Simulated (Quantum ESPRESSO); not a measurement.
# How biaxial strain moves the moments of CrTe, part 2 of 2

Aim: follow moments and order energies of CrTe with biaxial strain.

Quantum ESPRESSO 7.5; LDA with U = 3.5 eV on Cr d (ortho-atomic projectors); plane waves with GBRV 1.5 LDA potentials, no spin-orbit coupling.

So far, absolute magnetization (μB): step 2 (biaxial 0.94, ferro ++) 8.40; step 3 (antiferromagnetic, Kohn–Sham states 28, start moments [3.0 …) 7.89.

### Step 4. Biaxial 0.94, no spin polarisation

Contents of pw.in:

```
&CONTROL
  calculation = 'scf'
  prefix = 'pwscf'
  outdir = './tmp'
  pseudo_dir = './pseudo'
  disk_io = 'nowf'
  tprnfor = .true.
  tstress = .true.
/
&SYSTEM
  ibrav = 0
  nat = 4
  ntyp = 2
  ecutwfc = 40
  ecutrho = 280
  nbnd = 28
  occupations = 'smearing'
  smearing = 'fd'
  degauss = 0.00734986
/
&ELECTRONS
  conv_thr = 8d-09
  electron_maxstep = 150
  mixing_beta = 0.3
/
ATOMIC_SPECIES
Cr     51.9961 cr_lda_v1.5.uspp.F.UPF
Te    127.6000 te_lda_v1.uspp.F.UPF
CELL_PARAMETERS angstrom
   3.7421400000    0.0000000000    0.0000000000
  -1.8710700000    3.2407883046    0.0000000000
   0.0000000000    0.0000000000    6.2110000000
ATOMIC_POSITIONS crystal
Cr      0.0000000000    0.0000000000    0.0000000000
Cr      0.0000000000    0.0000000000    0.5000000000
Te      0.3333333333    0.6666666667    0.2500000000
Te      0.6666666667    0.3333333333    0.7500000000
K_POINTS automatic
6 6 6 0 0 0
HUBBARD {ortho-atomic}
U Cr-3d 3.5000
```

Run with:

```console
> OMP_NUM_THREADS=1 mpirun -n 2 pw.x -nk 2 -in pw.in > pw.out
```

Log:

```text
     [... lines left out ...]
Program PWSCF v.7.5 starts
     [... lines left out ...]
     number of atoms/cell      =            4
     [... lines left out ...]
     number of electrons       =        40.00
     number of Kohn-Sham states=           28
     kinetic-energy cutoff     =      40.0000  Ry
     charge density cutoff     =     280.0000  Ry
     scf convergence threshold =      8.0E-09
     [... lines left out ...]
     24 Sym. Ops., with inversion, found (12 have fractional translation)
     [... lines left out ...]
     number of k points=    28  Fermi-Dirac smearing, width (Ry)=  0.0073
     [... lines left out ...]
     iteration # 16     ecut=    40.00 Ry     beta= 0.30
     [... lines left out ...]
     Tr[ns(  1)] =   4.89849
     [... lines left out ...]
     Tr[ns(  2)] =   4.89849
     [... lines left out ...]
     the Fermi energy is    12.3356 ev
!    total energy              =    -403.39146262 Ry
     estimated scf accuracy    <          1.4E-09 Ry
     smearing contrib. (-TS)   =      -0.00504691 Ry
     [... lines left out ...]
     convergence has been achieved in  16 iterations
     [... lines left out ...]
     Total force =     0.000000     Total SCF correction =     0.000000
     [... lines left out ...]
          total   stress  (Ry/bohr**3)                   (kbar)     P=       22.27
     [... lines left out ...]
```

Elapsed: 38 s, on 2 MPI ranks of Intel Xeon Platinum 8259CL at 2.50GHz (Skylake/Cascade Lake), shared host; peak memory 0.35 GiB; 76 s of CPU time.

This step gave:

* smearing term TS: 0.06867 eV
* pressure: 2.227 GPa
* final state: non-magnetic (no spin polarisation)

### Step 5. Biaxial 1.06, ferro ++

Edit pw.in of step 4 so:

```diff
@@ -15,3 +15,3 @@
   ecutrho = 280
-  nbnd = 28
+  nbnd = 31
   occupations = 'smearing'
@@ -19,2 +19,5 @@
   degauss = 0.00734986
+  nspin = 2
+  starting_magnetization(1) = 0.2143
+  starting_magnetization(2) = 0
 /
@@ -29,4 +32,4 @@
 CELL_PARAMETERS angstrom
-   3.7421400000    0.0000000000    0.0000000000
-  -1.8710700000    3.2407883046    0.0000000000
+   4.2198600000    0.0000000000    0.0000000000
+  -2.1099300000    3.6545059604    0.0000000000
    0.0000000000    0.0000000000    6.2110000000
```

Log:

```text
     [... lines left out ...]
Program PWSCF v.7.5 starts
     [... lines left out ...]
     number of atoms/cell      =            4
     [... lines left out ...]
     number of electrons       =        40.00
     number of Kohn-Sham states=           31
     kinetic-energy cutoff     =      40.0000  Ry
     charge density cutoff     =     280.0000  Ry
     scf convergence threshold =      8.0E-09
     [... lines left out ...]
     24 Sym. Ops., with inversion, found (12 have fractional translation)
     [... lines left out ...]
     number of k points=    28  Fermi-Dirac smearing, width (Ry)=  0.0073
     [... lines left out ...]
     iteration # 12     ecut=    40.00 Ry     beta= 0.30
     [... lines left out ...]
     Magnetic moment per site  (integrated on atomic sphere of radius R)
     atom   1 (R=0.282)  charge= 12.7199  magn=  3.9582
     atom   2 (R=0.282)  charge= 12.7199  magn=  3.9582
     atom   3 (R=0.282)  charge=  3.6948  magn= -0.2256
     atom   4 (R=0.282)  charge=  3.6948  magn= -0.2256
     [... lines left out ...]
     Tr[ns(  1)] (up, down, total) =   4.44140  0.20043  4.64183
     [... lines left out ...]
     Tr[ns(  2)] (up, down, total) =   4.44140  0.20043  4.64183
     [... lines left out ...]
     the Fermi energy is     8.8125 ev
!    total energy              =    -403.77418077 Ry
     estimated scf accuracy    <          6.9E-10 Ry
     smearing contrib. (-TS)   =      -0.00365638 Ry
     [... lines left out ...]
     total magnetization       =     8.01 Bohr mag/cell
     absolute magnetization    =     9.12 Bohr mag/cell
     convergence has been achieved in  12 iterations
     [... lines left out ...]
     Total force =     0.000000     Total SCF correction =     0.000000
     [... lines left out ...]
          total   stress  (Ry/bohr**3)                   (kbar)     P=      -26.99
     [... lines left out ...]
```

Wall time 77 s (2 MPI ranks); peak memory 0.43 GiB.

Read from the output:

| Quantity | Value |
| --- | --- |
| smearing term TS | 0.04975 eV |
| pressure | -2.699 GPa |
| magnetization | 8.007 μB |
| absolute magnetization | 9.123 μB |
| final state | ferromagnetic |
| largest moment | 3.958 μB |

### Step 6. The series

The runs not shown differ from these in the moved quantity alone.

States, by row:

| biaxial | ferro ++ | antiferro +- | no spin polarisation |
| --- | --- | --- | --- |
| 0.94 | ferromagnetic | antiferromagnetic | non-magnetic |
| 0.96 | ferromagnetic | antiferromagnetic | non-magnetic |
| 0.98 | ferromagnetic | antiferromagnetic | non-magnetic |
| 1 | ferromagnetic | antiferromagnetic | non-magnetic |
| 1.02 | ferromagnetic | antiferromagnetic | - |
| 1.04 | ferromagnetic | antiferromagnetic | - |
| 1.06 | ferromagnetic | antiferromagnetic | - |

The largest site moment by biaxial:

| biaxial (factor) | ferro ++ (μB) | antiferro +- (μB) |
| --- | --- | --- |
| 0.9400 | 3.67 | 3.52 |
| 0.9600 | 3.73 | 3.61 |
| 0.9800 | 3.79 | 3.69 |
| 1.0000 | 3.83 | 3.76 |
| 1.0200 | 3.87 | 3.82 |
| 1.0400 | 3.92 | 3.88 |
| 1.0600 | 3.96 | 3.93 |

Energy less that of the parallel start against biaxial; values in meV a seeded atom:

| biaxial (factor) | antiferro +- | no spin polarisation |
| --- | --- | --- |
| 0.9400 | 121 | 2134 |
| 0.9600 | 159 | 2315 |
| 0.9800 | 186 | 2475 |
| 1.0000 | 202 | 2615 |
| 1.0200 | 210 | - |
| 1.0400 | 210 | - |
| 1.0600 | 206 | - |

The energy over the lowest by biaxial; values in meV an atom:

| biaxial (factor) | ferro ++ | antiferro +- | no spin polarisation |
| --- | --- | --- | --- |
| 0.9400 | 246 | 307 | 1313 |
| 0.9600 | 147 | 227 | 1305 |
| 0.9800 | 75.6 | 169 | 1313 |
| 1.0000 | 29.2 | 130 | 1336 |
| 1.0200 | 4.99 | 110 | - |
| 1.0400 | 0 | 105 | - |
| 1.0600 | 11.5 | 114 | - |

### Step 7. Results

| Quantity | Value |
| --- | --- |
| moment, parallel start | 3.67 to 3.96 μB |
| states met from these starts | antiferromagnetic and ferromagnetic |

In words: The moment of the parallel start goes from 3.67 μB at 0.94 to 3.96 μB at 1.06. The net moment of the cell goes from 7.86 to 8.01 μB. The radius of the spheres follows the nearest distance, so part of the change of the site moments is the spheres'. The largest moment of the start antiferro +- lies between 3.52 and 3.93 μB. Dashes mark runs that did not finish or were not started for lack of time. The start antiferro +- lies over the parallel one at every finished point, by 121 to 210 meV a seeded atom. Energies are free energies at an electronic temperature of 1160 K, which lowers moments and differences where the moments are itinerant. Degenerate orbitals of a corrected shell are partly filled. Whether a state of lower symmetry lies under this one was not tested; under a U it often does.

[Logs and program files are shortened in this print: banners, set-up blocks, solver, clock and traceback lines can be left out without a mark of their own.]

[Logs are printed without paths, hosts, clocks, repeated set-up lines and the standing remarks that a program may print on its own settings, such as how far it seeks lower states.]

[Hosts, paths, dates, database ids (printed as entryN), source tags and the programs' standing remarks are cut or masked in the printed files.]

[Where a cell is said to come from a database of computed structures, the database is the Materials Project.]
